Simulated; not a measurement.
# Lu_Li (+1) in a 54-atom cell of LiF (Fm-3m)

How does the lattice of LiF (Fm-3m) respond to Lu_Li at charge +1, and which states lie at the filling edge? The model is a cell of 54 host atoms with 1 Li taken out and 1 Lu put in.

Calculated with an electronic-structure code; plane-wave PAW DFT, PBEsol; relaxation and single points of a defect supercell at fixed charge in a uniform background.

## (1) The starting structure

The cell holds 54 atoms: 26 Li, 27 F and 1 Lu. Its edges and angles: a = 8.499 Å, b = 8.499 Å, c = 8.499 Å, α = 60.0°, β = 60.0°, γ = 60.0°. It derives from LiF (space group Fm-3m). Nearest the centre at fractional (0.667, 0.667, 0.333): Lu51 at 0.00 Å, F28 at 2.00 Å, F34 at 2.00 Å, F32 at 2.00 Å, F44 at 2.00 Å, F46 at 2.00 Å, F50 at 2.00 Å, Li13 at 2.83 Å. The cell carries charge +1.

As a file:

```xyz
54
Lattice="0.0000 6.0099 6.0099 6.0099 0.0000 6.0099 6.0099 6.0099 0.0000" Properties=species:S:1:pos:R:3 pbc="T T T"
Li    0.0000    0.0000    0.0000
F     2.0033    2.0033    2.0033
Li    2.0033    2.0033    0.0000
F     4.0066    4.0066    2.0033
Li    4.0066    4.0066    0.0000
F     6.0099    6.0099    2.0033
Li    2.0033    0.0000    2.0033
F     4.0066    2.0033    4.0066
Li    4.0066    2.0033    2.0033
F     6.0099    4.0066    4.0066
Li    6.0099    4.0066    2.0033
F     8.0132    6.0099    4.0066
Li    4.0066    0.0000    4.0066
F     6.0099    2.0033    6.0099
Li    6.0099    2.0033    4.0066
F     8.0132    4.0066    6.0099
Li    8.0132    4.0066    4.0066
F    10.0165    6.0099    6.0099
Li    0.0000    2.0033    2.0033
F     2.0033    4.0066    4.0066
Li    2.0033    4.0066    2.0033
F     4.0066    6.0099    4.0066
Li    4.0066    6.0099    2.0033
F     6.0099    8.0132    4.0066
Li    2.0033    2.0033    4.0066
F     4.0066    4.0066    6.0099
Li    4.0066    4.0066    4.0066
F     6.0099    6.0099    6.0099
Li    6.0099    6.0099    4.0066
F     8.0132    8.0132    6.0099
Li    4.0066    2.0033    6.0099
F     6.0099    4.0066    8.0132
Li    6.0099    4.0066    6.0099
F     8.0132    6.0099    8.0132
Li    8.0132    6.0099    6.0099
F    10.0165    8.0132    8.0132
Li    0.0000    4.0066    4.0066
F     2.0033    6.0099    6.0099
Li    2.0033    6.0099    4.0066
F     4.0066    8.0132    6.0099
Li    4.0066    8.0132    4.0066
F     6.0099   10.0165    6.0099
Li    2.0033    4.0066    6.0099
F     4.0066    6.0099    8.0132
Li    4.0066    6.0099    6.0099
F     6.0099    8.0132    8.0132
Li    6.0099    8.0132    6.0099
F     8.0132   10.0165    8.0132
Li    4.0066    4.0066    8.0132
F     6.0099    6.0099   10.0165
Lu    6.0099    6.0099    8.0132
F     8.0132    8.0132   10.0165
Li    8.0132    8.0132    8.0132
F    10.0165   10.0165   10.0165
```

The host's dielectric constants go in as inputs: 2.09 for the electrons alone, 9.46 with the ions, from a response run on this crystal (DFPT, PBEsol) at that run's own cell.

The cell's shortest repeat is 8.5 Å.

Spin is on, and the cell's moment is fixed at 1 μB.

## (2) Relaxing the atoms, PBEsol

Each atom starts 0.05 Å or so off its site in a random direction: a symmetric start keeps its symmetry, and would miss off-centre moves and Jahn–Teller distortions. Forces are taken at one point at (¼, ¼, ¼). The cell holds 1 electron fewer than the neutral one, with a uniform background that keeps it neutral on the whole. The electron count is odd, so at least one spin is unpaired; this run locks the moment at 1 μB.

The input, qp1_M1.relax/input.yaml:

```yaml
crystal:
  lattice:
    - [0.0, 2.00329385, 2.00329385]
    - [2.00329385, 0.0, 2.00329385]
    - [2.00329385, 2.00329385, 0.0]
  atoms:
    - { symbol: Li, position: [0.0, 0.0, 0.0] }
    - { symbol: F, position: [0.5, 0.5, 0.5] }
  supercell: [3, 3, 3]
  defects: [{ substitution: { at: 50, symbol: Lu } }]
total_charge: 1
basis:
  ecutwfc: 420
  xc_grid: 2
hamiltonian:
  xc: pbesol
  pseudopotentials: { kind: paw, paw: { folder: soft_1 }, xc_functional: pbe }
kpoints:
  mp_grid: { grid: [1, 1, 1], shift: [0.25, 0.25, 0.25] }
magnetization:
  spin_polarized: true
  initial_magnetization: 1
  spin_locking: { lock_magnetization: hard }
scf:
  occupations: { method: fixed }
  max_iter: 60
output:
  forces: true
  charged_corrections: { epsilon: 2.09, static_epsilon: 9.46 }
relax:
  f_tol: 0.02
  max_steps: 80
  random_displacement: { amplitude: 0.05, seed: 59 }
checkpoint:
  write: "../qp1_M1.relax.run"
  compress: false
  write_wavefunctions: true
  write_every: 100000
```

Run with:

```console
$ dft run input.yaml --threads 4 --pin off --max-ram 7536MiB --backend cpu --events-out ev --progress --plain --runs-dir out
```

Numbers of over 12 decimals in the logs are rounded to 6 here.

The program printed:

```text
[... repeated set-up lines and file paths are left out, and long positions are rounded to six places ...]
Engine: dft, aarch64-unknown-linux-gnu
Pseudopotentials: kind: paw
Pseudopotential: Li, paw, valence charge 3, recommended cutoff 420 eV (normal), soft_1/Li.paw
Pseudopotential: F, paw, valence charge 7, recommended cutoff 420 eV (normal), soft_1/F.paw
Pseudopotential: Lu, paw, valence charge 25, recommended cutoff 420 eV (normal), soft_1/Lu.paw
Functional definition: PBEsol
  exchange = pbesol_x
  correlation = pbesol_c
Crystal: 54 atoms, lattice volume = 434.138 Å³
Basis set: ecut = 420 eV, 8441 PW (Γ), exchange–correlation on 120×120×120 points (8 copies of the dense FFT grid, shifted against one another)
Bands: 200, of which v1, the nominal top of the filled ones, is band 146 counted from 1 (145 counted from 0)
Symmetry: 1 space group operations
k-points: 1
Non-local potential: Li, projectors of the file, l = 0: 3, l = 1: 2, l = 2: 1
Non-local potential: F, projectors of the file, l = 0: 2, l = 1: 2, l = 2: 1
Non-local potential: Lu, projectors of the file, l = 0: 3, l = 1: 2, l = 2: 2, l = 3: 3
PAW form: soft (Blöchl's): semilocal exchange-correlation on the pseudo side does not see the compensation charge
PAW frozen core: F, regenerated for the run's functional, and the local potential with it (the file was generated under x = pbe(κ = 0.804, μ = 0.219515), c = pbe(β = 0.066725))
PAW frozen core: Lu, regenerated for the run's functional, and the local potential with it (the file was generated under x = pbe(κ = 0.804, μ = 0.219515), c = pbe(β = 0.066725))
PAW one-centre angular grid: Li, 110 points (default); XC on 64 Gauss nodes
PAW one-centre angular grid: F, 110 points (default); XC on 64 Gauss nodes
PAW one-centre angular grid: Lu, 590 points (default); XC on 64 Gauss nodes
Initial density: superposition of atomic densities (chi_scale 0.1, normalization cell, long waves kept (reshape's long-wave potential 0.67 eV rms))
Starting moments: Σ|m| = 1 μB on 54 of 54 sites
Initial wavefunctions: pseudopotential atomic-orbital guess
Functional: x = pbesol(κ = 0.804, μ = 0.123457), c = pbesol(β = 0.046)
SCF iter   1: F=—  HF=-41675.853726 eV  |F-HF|=—  |Δ(HF+E_count)|=         —  Δρ=1.51e-1 (↑1.48e-1 ↓1.51e-1)  dr2=9.74e2  dr2_m=1.82e-1  M=1.000 μB ∫|m|=1.022 μB  β_m=0.30  ethr=3.10e-3  ⟨swp⟩=3.0  Hψ=1310  notcnv=0  defer=100
preconditioner: auto → Resta (q_TF=auto, 2.552 Å⁻¹)  ε∞=3.1  [insulator: Δε(μ)=0.034 eV  Ē_g=18.290 eV  n_scr=112 (ndim 8)  ℏωp=26.3 eV  f_vac=0.000  ε∞_Penn≈3.1]
spin=Collinear: Resta preconditioning applied to the charge; magnetization (m = ρ↑ − ρ↓) channel mixes plain (no charge-response kernel on spin).
SCF iter   2: F=—  HF=-41598.061468 eV  |F-HF|=—  |Δ(HF+E_count)|=    7.78e1  Δρ=5.16e-2 (↑5.10e-2 ↓5.16e-2)  dr2=3.19e1  dr2_m=3.96e-2  M=1.000 μB ∫|m|=1.004 μB  β_m=0.29  ethr=3.10e-3  ⟨swp⟩=5.0  Hψ=917  notcnv=0  defer=102
SCF iter   3: F=—  HF=-41587.259044 eV  |F-HF|=—  |Δ(HF+E_count)|=    1.08e1  Δρ=3.20e-2 (↑3.20e-2 ↓3.13e-2)  dr2=1.24e1  dr2_m=2.29e-1  M=1.000 μB ∫|m|=1.041 μB  β_m=0.39  ethr=3.10e-3  ⟨swp⟩=5.0  Hψ=704  notcnv=0  defer=102
SCF iter   4: F=—  HF=-41585.522752 eV  |F-HF|=—  |Δ(HF+E_count)|=    1.74e0  Δρ=1.30e-2 (↑1.30e-2 ↓1.11e-2)  dr2=1.81e0  dr2_m=6.84e-2  M=1.000 μB ∫|m|=1.022 μB  β_m=0.40  ethr=3.10e-3  ⟨swp⟩=3.0  Hψ=721  notcnv=0  defer=103
SCF iter   5: F=—  HF=-41585.732314 eV  |F-HF|=—  |Δ(HF+E_count)|=   2.10e-1  Δρ=7.67e-3 (↑7.67e-3 ↓6.64e-3)  dr2=7.58e-1  dr2_m=2.54e-2  M=1.000 μB ∫|m|=1.029 μB  β_m=0.69  ethr=6.24e-4  ⟨swp⟩=2.0  Hψ=715  notcnv=0  defer=102
SCF iter   6: F=—  HF=-41586.264646 eV  |F-HF|=—  |Δ(HF+E_count)|=   5.32e-1  Δρ=5.87e-3 (↑5.87e-3 ↓5.30e-3)  dr2=3.00e-1  dr2_m=3.28e-2  M=1.000 μB ∫|m|=1.072 μB  β_m=0.67  ethr=2.61e-4  ⟨swp⟩=3.5  Hψ=663  notcnv=0  defer=105
SCF iter   7: F=—  HF=-41586.246233 eV  |F-HF|=—  |Δ(HF+E_count)|=   1.84e-2  Δρ=3.76e-3 (↑3.76e-3 ↓2.21e-3)  dr2=8.29e-2  dr2_m=1.75e-2  M=1.000 μB ∫|m|=1.064 μB  β_m=0.79  ethr=1.03e-4  ⟨swp⟩=2.5  Hψ=655  notcnv=0  defer=105
SCF iter   8: F=—  HF=-41586.234621 eV  |F-HF|=—  |Δ(HF+E_count)|=   1.16e-2  Δρ=2.61e-3 (↑2.61e-3 ↓1.42e-3)  dr2=4.02e-2  dr2_m=6.60e-3  M=1.000 μB ∫|m|=1.057 μB  β_m=0.82  ethr=2.85e-5  ⟨swp⟩=2.5  Hψ=626  notcnv=0  defer=105
SCF iter   9: F=—  HF=-41586.230229 eV  |F-HF|=—  |Δ(HF+E_count)|=   4.39e-3  Δρ=1.07e-3 (↑1.07e-3 ↓5.82e-4)  dr2=5.95e-3  dr2_m=1.33e-3  M=1.000 μB ∫|m|=1.053 μB  β_m=0.82  ethr=1.38e-5  ⟨swp⟩=3.0  Hψ=774  notcnv=0  defer=105
SCF iter  10: F=—  HF=-41586.230537 eV  |F-HF|=—  |Δ(HF+E_count)|=   3.08e-4  Δρ=2.75e-4 (↑2.75e-4 ↓1.25e-4)  dr2=3.80e-4  dr2_m=8.02e-5  M=1.000 μB ∫|m|=1.049 μB  β_m=0.90  ethr=2.05e-6  ⟨swp⟩=2.5  Hψ=646  notcnv=0  defer=105
SCF iter  11: F=—  HF=-41586.230597 eV  |F-HF|=—  |Δ(HF+E_count)|=   6.00e-5  Δρ=1.20e-4 (↑1.20e-4 ↓7.91e-5)  dr2=9.78e-5  dr2_m=8.11e-6  M=1.000 μB ∫|m|=1.049 μB  β_m=0.95  ethr=1.31e-7  ⟨swp⟩=2.0  Hψ=593  notcnv=0  defer=105
SCF iter  12: F=—  HF=-41586.230610 eV  |F-HF|=—  |Δ(HF+E_count)|=   1.29e-5  Δρ=7.40e-5 (↑7.40e-5 ↓6.64e-5)  dr2=4.73e-5  dr2_m=9.56e-7  M=1.000 μB ∫|m|=1.049 μB  β_m=0.78  ethr=3.36e-8  ⟨swp⟩=2.0  Hψ=590  notcnv=0  defer=105
SCF iter  13: F=—  HF=-41586.230593 eV  |F-HF|=—  |Δ(HF+E_count)|=   1.74e-5  Δρ=2.47e-5 (↑2.47e-5 ↓1.15e-5)  dr2=3.29e-6  dr2_m=5.11e-7  M=1.000 μB ∫|m|=1.049 μB  β_m=0.89  ethr=3.44e-9  ⟨swp⟩=2.5  Hψ=1290  notcnv=0
SCF iter  14: F=—  HF=-41586.230594 eV  |F-HF|=—  |Δ(HF+E_count)|=   8.85e-7  Δρ=1.88e-5 (↑1.88e-5 ↓7.59e-6)  dr2=2.78e-6  dr2_m=2.79e-7  M=1.000 μB ∫|m|=1.049 μB  β_m=0.80  ethr=1.13e-9  ⟨swp⟩=4.0  Hψ=1111  notcnv=0
SCF iter  15: F=-41586.230593 eV  HF=-41586.230594 eV  |F-HF|=1.95e-7  |Δ(HF+E_count)|=   2.43e-7  Δρ=4.45e-6 (↑4.45e-6 ↓3.92e-6)  dr2=1.85e-7  dr2_m=2.40e-9  M=1.000 μB ∫|m|=1.049 μB  ethr=9.54e-10  ⟨swp⟩=3.5  Hψ=964  notcnv=0
SCF 1 converged in 15 iterations: F = -41586.230593 eV  dr2 = 1.85e-7
  greatest PAW one-centre occupation: 1.000 electrons in one spin orbital (limit 2), on the Li atom at site 12 (counted from 0), in its partial waves of l = 0
relax step   1: F+E_penalty+E_count = -41586.23059349 eV  Δ(F+E_penalty+E_count) = +0.000e0 eV  max|allowed force component| = 4.271e0 eV/Å  Δτ_max = 0.0000 Å  (15 SCF iters, dr2 threshold 1.00e-5 eV, accepted)
[... the SCF cycles and remarks between the steps are left out from here to the last step ...]
[...]
relax step  11: F+E_penalty+E_count = -41589.34350612 eV  Δ(F+E_penalty+E_count) = -3.228e-3 eV  max|allowed force component| = 2.656e-2 eV/Å  Δτ_max = 0.0275 Å  (11 SCF iters, accepted)
relax step  12: F+E_penalty+E_count = -41589.34445537 eV  Δ(F+E_penalty+E_count) = -9.492e-4 eV  max|allowed force component| = 2.727e-2 eV/Å  Δτ_max = 0.0375 Å  (11 SCF iters, accepted)
relax step  13: F+E_penalty+E_count = -41589.34182265 eV  Δ(F+E_penalty+E_count) = +2.633e-3 eV  max|allowed force component| = 5.513e-2 eV/Å  Δτ_max = 0.0181 Å  (9 SCF iters, rejected (line search))
SCF iter   1: F=—  HF=-41589.348905 eV  |F-HF|=—  |Δ(HF+E_count)|=         —  Δρ=1.44e-3 (↑1.44e-3 ↓1.44e-3)  dr2=2.17e-2  dr2_m=1.33e-4  M=1.000 μB ∫|m|=1.035 μB  β_m=0.30  ethr=5.19e-5  ⟨swp⟩=5.0  Hψ=722  notcnv=0  defer=105
SCF iter   2: F=—  HF=-41589.345036 eV  |F-HF|=—  |Δ(HF+E_count)|=   3.87e-3  Δρ=7.98e-4 (↑7.86e-4 ↓7.98e-4)  dr2=6.40e-3  dr2_m=5.36e-5  M=1.000 μB ∫|m|=1.035 μB  β_m=0.45  ethr=7.44e-6  ⟨swp⟩=3.0  Hψ=661  notcnv=0  defer=105
SCF iter   3: F=—  HF=-41589.344102 eV  |F-HF|=—  |Δ(HF+E_count)|=   9.34e-4  Δρ=2.17e-4 (↑2.01e-4 ↓2.17e-4)  dr2=3.69e-4  dr2_m=4.82e-6  M=1.000 μB ∫|m|=1.035 μB  β_m=0.72  ethr=2.20e-6  ⟨swp⟩=3.0  Hψ=600  notcnv=0  defer=105
SCF iter   4: F=—  HF=-41589.344491 eV  |F-HF|=—  |Δ(HF+E_count)|=   3.89e-4  Δρ=1.16e-4 (↑1.16e-4 ↓1.16e-4)  dr2=1.27e-4  dr2_m=1.52e-7  M=1.000 μB ∫|m|=1.035 μB  β_m=0.61  ethr=1.27e-7  ⟨swp⟩=2.0  Hψ=596  notcnv=0  defer=104
SCF iter   5: F=—  HF=-41589.344453 eV  |F-HF|=—  |Δ(HF+E_count)|=   3.87e-5  Δρ=1.58e-5 (↑1.52e-5 ↓1.58e-5)  dr2=5.18e-6  dr2_m=5.10e-8  M=1.000 μB ∫|m|=1.035 μB  β_m=0.66  ethr=4.36e-8  ⟨swp⟩=2.0  Hψ=595  notcnv=0  defer=103
SCF iter   6: F=—  HF=-41589.345084 eV  |F-HF|=—  |Δ(HF+E_count)|=   6.31e-4  Δρ=1.17e-5 (↑1.17e-5 ↓1.13e-5)  dr2=2.11e-6  dr2_m=1.40e-8  M=1.000 μB ∫|m|=1.035 μB  β_m=0.55  ethr=1.78e-9  ⟨swp⟩=3.0  Hψ=603  notcnv=0  defer=100
SCF iter   7: F=—  HF=-41589.345083 eV  |F-HF|=—  |Δ(HF+E_count)|=   1.09e-6  Δρ=4.84e-6 (↑4.81e-6 ↓4.84e-6)  dr2=4.43e-7  dr2_m=5.62e-9  M=1.000 μB ∫|m|=1.035 μB  β_m=0.74  ethr=7.24e-10  ⟨swp⟩=3.0  Hψ=601  notcnv=0  defer=100
iter 8 did not close the SCF: its close was put off for a magnetic moment that had not settled (scf_convergence_deferred on its scf_iter line)
SCF iter   8: F=-41589.345083 eV  HF=-41589.345083 eV  |F-HF|=8.31e-9  |Δ(HF+E_count)|=   1.61e-7  Δρ=1.51e-6 (↑1.51e-6 ↓1.39e-6)  dr2=4.04e-8  dr2_m=6.97e-10  M=1.000 μB ∫|m|=1.035 μB  β_m=0.87  ethr=3.44e-11  ⟨swp⟩=4.0  Hψ=1281  notcnv=0
SCF iter   9: F=-41589.345083 eV  HF=-41589.345083 eV  |F-HF|=6.96e-9  |Δ(HF+E_count)|=   2.48e-9  Δρ=9.52e-7 (↑9.43e-7 ↓9.52e-7)  dr2=9.35e-9  dr2_m=1.27e-11  M=1.000 μB ∫|m|=1.035 μB  ethr=1.39e-11  ⟨swp⟩=1.0  Hψ=999  notcnv=0
SCF 14 converged in 9 iterations: F = -41589.345083 eV  dr2 = 9.35e-9
relax step  14: F+E_penalty+E_count = -41589.34508287 eV  Δ(F+E_penalty+E_count) = -6.275e-4 eV  max|allowed force component| = 1.562e-2 eV/Å  Δτ_max = 0.0089 Å  (9 SCF iters, accepted)
NSCF: frozen V_eff on 1 k-points
the band table was solved once a step of the walk had ended and its energy, with any forces and stress, was formed, with the checks that follow a solve (1854 applications of the Hamiltonian). They found nothing against the state; [...]
SCF converged after 9 iterations
Stability checked in part: among states of this total moment the steps that led to this state did not find it unstable. No probe was made; neither looks for a lower state of another moment (fixed_total_moment; see scf.lower_state_search)
Magnetization: 1.0000 μB (146.0000 up, 145.0000 down)
Absolute magnetization: 1.0322 μB (∫|ρ↑−ρ↓|, with the PAW one-centre terms)
Spin contamination: 0.0015 ħ² per cell (⟨S²⟩ above its minimum at these occupations)
Per-site moments (μB) at R_I (Å): [(0.000333753, 0.802093), (-4.603184744580705e-5, 0.781609), (0.000712524, 0.801227), [... 51 left out ...]
Free energy (F): -41589.345083 eV
Harris-Foulkes:  -41589.345083 eV  (|F-HF|=6.96e-9)
Internal energy: -41589.345083 eV  (E = F + TS)
E sigma→0 (E₀):  -41589.345083 eV
Fermi energy:    9.128407 (↑ 9.128407, ↓ 2.803427) eV
--- Per-component energies (eV) ---
  E_band       = -3008.249046
  E_kinetic    = 6233.944941
  E_local      = -25574.422736  (includes V_loc(G=0)·N_el)
  E_nonlocal   = 2547.784530
  E_hartree    = 9570.140925
  E_xc         = -2512.598332
  E_vxc        = -3231.731143  (∫ρ·V_xc dr)
  E_paw        = -13244.232471  (= ΣΔE_a)
  E_vpaw       = -2124.139490  (= ΣTr[D̂ρ^β])
  E_aug_tail   = 0.026072  (compensation charges beyond the density's cutoff)
  E_ewald      = -18612.325849
  E_core_change = 2.337836  (= ΣΔE_core)
  E_smearing   = -0.000000  (= −TS)
  E_closure    = 0.000000  (closes the sum)
  E_deformation_potential = 16.764426  (in the stress; not in F)
  Σ components = -41589.345083   (vs F -41589.345083, Δ=0.00e0)
--- Forces (eV/Å), atoms counted from 1 ---
  atom   1  Li     0.00057370    -0.00054911     0.00105690
  atom   2  F     -0.00160138     0.00172453     0.00123409
  [... 25 atoms left out ...]
  atom  28  F     -0.00182559     0.00147856     0.01485807
  [... 3 atoms left out ...]
  atom  32  F     -0.00089061     0.00218480    -0.00133047
  [... 1 atom left out ...]
  atom  34  F     -0.00269948     0.00163399    -0.00122434
  atom  35  Li     0.00064352    -0.00031192    -0.00422057
  [... 8 atoms left out ...]
  atom  44  F      0.01561930     0.00552392    -0.00423894
  [... 1 atom left out ...]
  atom  46  F     -0.00497999    -0.01364610    -0.00194039
  atom  47  Li    -0.00105551    -0.00002432    -0.00037737
  [... 2 atoms left out ...]
  atom  50  F     -0.00099669     0.00075085    -0.00369048
  atom  51  Lu    -0.00455910     0.00305297    -0.00448466
  [... 1 atom left out ...]
  atom  53  Li     0.00043032     0.00324179    -0.00090097
  [... 1 atom left out ...]
  max |Σ_I F_I| component: 1.40e-4 eV/Å
--- Charged-cell corrections in eV (Makov–Payne, q = +1.000 e, ε = 9.460) ---
  F (periodic)     = -41589.345083  (uncorrected; the corrections below are reported, never added to it)
  E_corr1          = +0.290309  (monopole, q²α_M/2εL)
  F Makov-Payne    = -41589.054774  (F + E_corr1; no measured alignment; for a localised charge, not one spread in a band: unchecked)
  no potential alignment in this run, which stands beside a crystal: run the host's input off dft write-host-input, and read the two finished runs by dft place-levels (neither reads a slab, a wire or a sheet, whose cell leaves a vacuum)
--- Band table (eV) ---
  k-point 0 ↑: bands = ["-48.9814", "-38.3199", "-38.3087", "-38.3046", [... 192 left out ...] "19.0615", "19.2478", "19.3373", "19.4000"]
  k-point 0 ↓: bands = ["-48.8628", "-38.3139", "-38.3026", "-38.2984", [... 192 left out ...] "19.1201", "19.3387", "19.4408", "19.4723"]
--- Relaxed structure (14 steps of the walk, 10 accepted, 0 SCFs on fresh bases) ---
  F+E_penalty+E_count = -41589.34508287 eV   max|allowed force component| = 1.562e-2 eV/Å
  atoms:
    - { symbol: Li, position: [0.004463, 0.002562, -0.003181] }
    - { symbol: F, position: [0.166439, 0.166019, 0.166150] }
    [... 25 atoms left out ...]
    - { symbol: F, position: [0.455111, 0.519123, 0.513215] }
    [... 3 atoms left out ...]
    - { symbol: F, position: [0.490771, 0.828224, 0.158405] }
    [... 1 atom left out ...]
    - { symbol: F, position: [0.490656, 0.828613, 0.522785] }
    - { symbol: Li, position: [0.314361, 0.667861, 0.684509] }
    [... 8 atoms left out ...]
    - { symbol: F, position: [0.845486, 0.519664, 0.122013] }
    [... 1 atom left out ...]
    - { symbol: F, position: [0.845468, 0.520179, 0.513575] }
    - { symbol: Li, position: [0.670186, 0.308994, 0.683465] }
    [... 2 atoms left out ...]
    - { symbol: F, position: [0.855284, 0.828668, 0.158245] }
    - { symbol: Lu, position: [0.671948, 0.650333, 0.339193] }
    [... 1 atom left out ...]
    - { symbol: Li, position: [0.666206, 0.668111, 0.684571] }
    [... 1 atom left out ...]
```

Wall time 2.6 min (4 threads of Arm Neoverse V1, shared host); peak memory 1.3 GiB.

Step by step:

| step | energy less that of the first step (eV) | largest force component (eV/Å) |
| --- | --- | --- |
| 1 | 0.0000 | 4.2710 |
| 2 | -2.3937 | 1.1981 |
| 3 | -2.9504 | 0.2612 |
| 4 | -3.0603 | 0.1081 |
| 5 | -2.9201 | 0.5030 |
| 6 | -3.0731 | 0.2787 |
| 7 | -3.1038 | 0.0824 |
| 8 | -3.0982 | 0.1452 |
| 9 | -3.1097 | 0.0498 |
| 10 | -3.1077 | 0.0843 |
| 11 | -3.1129 | 0.0266 |
| 12 | -3.1139 | 0.0273 |
| 13 | -3.1112 | 0.0551 |
| 14 | -3.1145 | 0.0156 |

Relaxation steps 5, 8, 10, 13 were tried and not accepted.

The atoms that moved most (Å, from the sites as typed, ahead of the random displacement, the mean shift of all atoms taken out):

| atom | dx | dy | dz | length |
| --- | --- | --- | --- | --- |
| F46 | 0.202 | 0.152 | 0.199 | 0.322 |
| F44 | -0.151 | -0.198 | 0.196 | 0.317 |
| F28 | 0.194 | -0.193 | -0.150 | 0.312 |
| Li9 | -0.121 | 0.120 | -0.048 | 0.177 |
| Li47 | -0.046 | 0.119 | -0.120 | 0.175 |
| Li45 | -0.118 | 0.046 | -0.119 | 0.173 |
| F32 | -0.081 | -0.108 | -0.081 | 0.157 |
| F50 | -0.079 | 0.078 | 0.109 | 0.156 |

The largest force component ends at 0.0156 eV/Å, within the tolerance of 0.02 eV/Å. The energy fell by 3.11 eV, counted from the randomly displaced start.

Neighbours of Lu51 at the end:

| atom | distance (Å) |
| --- | --- |
| F44 | 2.123 |
| F28 | 2.123 |
| F46 | 2.124 |
| F50 | 2.174 |
| F34 | 2.175 |
| F32 | 2.176 |
| Li45 | 2.912 |
| Li9 | 2.914 |
| Li47 | 2.914 |

[end of part 1 of 2]

[Logs are printed without paths, hosts, clocks, repeated set-up lines and the standing remarks that a program may print on its own settings, such as how far it seeks lower states.]

[Hosts, paths, dates, database ids (printed as entryN), source tags and the programs' standing remarks are cut or masked in the printed files.]

[A defect's name tells the site on which it was built; relaxed atoms can leave that site.]

[For some hosts the program warned that the k-mesh of the response run may be too coarse for force constants and the static dielectric constant; such warnings are not shown here.]
